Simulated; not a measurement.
# Phonon-limited resistivity of AlRu at 100 K against the linear law, from four Einstein modes

## Problem

AlRu is an ordered metallic compound with the cubic CsCl structure. Its measured resistivity contains a part from defects and a part from phonons. To separate them in a cooled sample, one needs the phonon part at the temperature of the measurement. If that part is taken from a straight line through the origin, fitted at high temperature, it comes out too large, and the defect part too small. The question is how large this error is at 100 K.

The data come from a density-functional calculation of the electrons, the phonons and their coupling. Its starting structure was taken from the Crystallography Open Database. The transport Eliashberg function α²F_tr(ω), which weights each scattering event by the loss of velocity along the current, has been cut into four energy bins.

| quantity | symbol | value | unit | origin |
| --- | --- | --- | --- | --- |
| Drude plasma energy | ħω_p | 7.569 | eV | computed [1] |
| temperature | T | 100 | K | chosen condition |
| share of the transport coupling from phonons between 0.0 and 10.7 meV | λ_1 | 0.00363 | – | computed [1] |
| their root-mean-square energy | ħω_1 | 9.06 | meV | computed [1] |
| share of the transport coupling from phonons between 10.7 and 21.5 meV | λ_2 | 0.303 | – | computed [1] |
| their root-mean-square energy | ħω_2 | 17.0 | meV | computed [1] |
| share of the transport coupling from phonons between 21.5 and 32.2 meV | λ_3 | 0.0362 | – | computed [1] |
| their root-mean-square energy | ħω_3 | 22.2 | meV | computed [1] |
| share of the transport coupling from phonons between 32.2 and 42.9 meV | λ_4 | 0.0462 | – | computed [1] |
| their root-mean-square energy | ħω_4 | 39.2 | meV | computed [1] |
| meshes of the full calculation: k mesh of the density; phonon wavevectors solved; fine mesh of the Fermi-surface sums (the scattering mesh) | meshes | 16×16×16; 4×4×4; 24×24×24 | – | computed [1] |
| mean resistivity at 300 K on a scattering mesh of half the divisions, relative to the full mesh (a gauge of the mesh error) | δ_mesh | 7.0 | % | computed [1] |
| volume per atom of the cell used | V_calc | 13.55 | Å³ | computed [1] |
| volume per atom of the measured cell | V_exp | 13.39 | Å³ | cell of a diffraction study, from a crystallographic database (temperature not stated) |

[1] Computed: unnamed code, DFT PBE, scalar-relativistic, plane waves, PAW; PAW set soft_1.

Constants: k_B = 8.6173×10⁻⁵ eV/K; ε_0 = 8.8542×10⁻¹² F/m; ħ = 6.5821×10⁻¹⁶ eV s.

(a) What is the resistivity when each bin is replaced by one Einstein mode, and which linear law does it approach on heating?

(b) How strongly does each bin still scatter at 100 K?

(c) What share of the linear law is left, and which phonons cause the loss?

(d) What is the resistivity itself, and what does a fuller solution of the Boltzmann equation say about the answer to (c)?

## Solution

### From the Boltzmann equation to four modes

The conductivity is written in the Drude form, with a Fermi-surface average in place of ne²/m:

σ = ε₀ω_p²τ, ω_p² = (e²/ε₀V) Σ v_x² δ(ε − E_F)

Here v_x is the electron velocity along the current. The crystal is cubic, so the direction of the current does not matter.

The first approximation is the lowest-order variational (Ziman) solution: the field shifts the Fermi surface rigidly. The phonons are kept in equilibrium, and the electronic structure is taken as constant over the few k_BT around E_F that matter. Integrating the Fermi factors over electron energy and multiplying by the Bose factor gives ħω/[4 sinh²(x/2)], with x = ħω/k_BT. The scattering rate is then

1/τ = (4πk_BT/ħ) ∫ (dω/ω) α²F_tr(ω) [(x/2)/sinh(x/2)]²

The second approximation puts the whole coupling of a bin, λ_i = 2∫α²F_tr dω/ω, at a single energy ħω_i:

ħ/τ = 2πk_BT Σ λ_i g_i, g_i = [(x_i/2)/sinh(x_i/2)]²

The weight g_i is the heat capacity of an Einstein mode divided by its classical value. For small x it tends to 1 − x²/12. On heating, the sum therefore approaches λ_tr = Σ λ_i, and the linear law is ħ/τ = 2πk_BT λ_tr. The plasma energy cancels from the ratio of the two:

ρ/ρ_lin = Σ λ_i g_i / Σ λ_i

### Thermal weights at 100 K

The thermal energy is

k_BT = 8.6173×10⁻⁵ eV/K × 100 K × 10³ meV/eV = 8.617 meV

With x_i/2 = ħω_i/(2k_BT), the four weights are

g₁ = {[9.06/(2 × 8.617)] / sinh[9.06/(2 × 8.617)]}² = 0.913

g₂ = {[17.0/(2 × 8.617)] / sinh[17.0/(2 × 8.617)]}² = 0.730

g₃ = {[22.2/(2 × 8.617)] / sinh[22.2/(2 × 8.617)]}² = 0.591

g₄ = {[39.2/(2 × 8.617)] / sinh[39.2/(2 × 8.617)]}² = 0.224

### The share of the linear law that is left

The effective coupling at 100 K is

λ_eff = 0.00363 × 0.913 + 0.303 × 0.730 + 0.0362 × 0.591 + 0.0462 × 0.224 = 0.256

and the full coupling is

λ_tr = 0.00363 + 0.303 + 0.0362 + 0.0462 = 0.389

Their ratio is

ρ/ρ_lin = 0.256/0.389 = 0.658

In this model the resistivity has fallen about a third below the linear law. Each bin loses λ_i(1 − g_i). Of the lost coupling, roughly 0.13, the second bin accounts for roughly 0.08, because it holds most of the coupling to begin with. The fourth bin holds only about an eighth of the coupling but accounts for roughly 0.04 of the loss, because it is largely frozen out.

### The resistivity

The scattering rate, as an energy, is

ħ/τ = 2π × 8.617 meV × 0.256 = 13.86 meV

With ħ in eV s and both energies in eV, the resistivity comes out in Ω m, and the factor 10⁸ converts it to µΩ cm:

ρ = ħ(ħ/τ)/[ε₀(ħω_p)²]

ρ = 6.5821×10⁻¹⁶ × 13.86×10⁻³ / (8.8542×10⁻¹² × 7.569²) × 10⁸ = 1.80 µΩ cm

| quantity | model | reference value | unit | model less reference |
| --- | --- | --- | --- | --- |
| resistivity at 100 K | 1.80 | 1.60 (a) | µΩ cm | +0.200 (+12.5 %) |
| resistivity at 100 K, against the run's own lowest-order value | 1.80 | 1.81 (a) | µΩ cm | −0.010 (−0.6 %) |

(a) Full calculation, as in [1].

### What the comparison shows

Both references are computed from the same electrons, phonons and coupling as the estimate; neither is a measurement. The lowest-order value with the whole α²F_tr agrees with the estimate to better than 1 %. Four modes are thus enough at this temperature.

The excess of 12.5 % over the full iterative solution therefore comes from the rigid shift of the Fermi surface. Its sign is the expected one, since the variational solution bounds the resistivity from above. The gap widens quickly on cooling, as scattering becomes inelastic and uneven over the Fermi surface, so the 12.5 % cannot be carried over to lower temperatures. Part of the gap remains on heating: at high temperature the full solution still lies about 7 % below the straight line of (c). A line fitted to the full solution there is lower by the same amount, so part of the excess cancels from the ratio. Against that line, the full solution leaves about 0.63 at 100 K, slightly less than the four modes give.

The input data carry their own errors. Halving the divisions of the scattering mesh changes the resistivity at 300 K by 7.0 %, and λ_tr and the resistivity are not yet converged in this mesh. At 100 K the change is about as large as at 300 K, so most of it cancels from the ratio. An error common to all λ_i drops out of ρ/ρ_lin; a shift of coupling between bins does not. The softest bin matters little: doubling λ₁ would move the ratio by less than 0.01.

The phonon energies enter more directly. From the derivative of g, near x₂/2 = 1 the weight g₂ varies as about the −0.6 power of ħω₂. An error of 5 % in that energy, a reasonable allowance for PBE in a metal of this kind, changes g₂ by about 3 %. The computed cell is only about 1 % larger in volume than the measured one, which adds little. At 100 K the rigid shift changes the ratio by about 5 %, and is thus an error of similar size to that from the phonon energies.

For the separation of defects from phonons, the answer is that a straight line through the origin, fitted at high temperature, overstates the phonon part at 100 K by about 60 % according to the full solution, and by about half according to the four modes.

### Range of validity

- **Heating:** Near room temperature the dominant bin is within a few per cent of its linear limit. Further up, thermal expansion and anharmonic phonons, both left out here, bend the line. If ħ/τ becomes comparable with the energy over which the bands near E_F change, the Boltzmann picture itself fails.
- **Cooling:** The rigid shift fails first. Its excess over the full solution grows as soon as the sample is cooled below 100 K, and well above 40 K it is already far larger than at 100 K, even with the full α²F_tr. Below 100 K the resistivity should therefore come from the full solution of the Boltzmann equation. Below roughly 40 K the four modes are too coarse as well: each freezes out exponentially, whereas real acoustic phonons extend down to zero energy and keep scattering. There a finer mesh is also needed, and phonon drag and electron-electron scattering may matter.
- **Composition and defects:** Impurities, vacancies and atoms on the wrong sublattice add a resistivity that remains on cooling. A marked departure from equal composition also changes the plasma energy and the coupling.
- **Size:** In films or grains no larger than the electron mean free path, scattering at surfaces and boundaries adds to the phonon part.

Measured cost of this study's runs, whether or not they are used above (PBE, AlRu, 2 atoms, cutoff 420 eV), all on 1 × NVIDIA GB200 (shared by up to 2 runs) with 16 threads of Arm Neoverse V2, shared host:

| run | k-mesh | q-mesh | dense mesh | wall time |
| --- | --- | --- | --- | --- |
| cell relaxation | 10×10×10 | – | – | 2.1 s |
| DFPT phonons and electron-phonon coupling | 16×16×16 | 4×4×4 | 24×24×24 | 50 s |
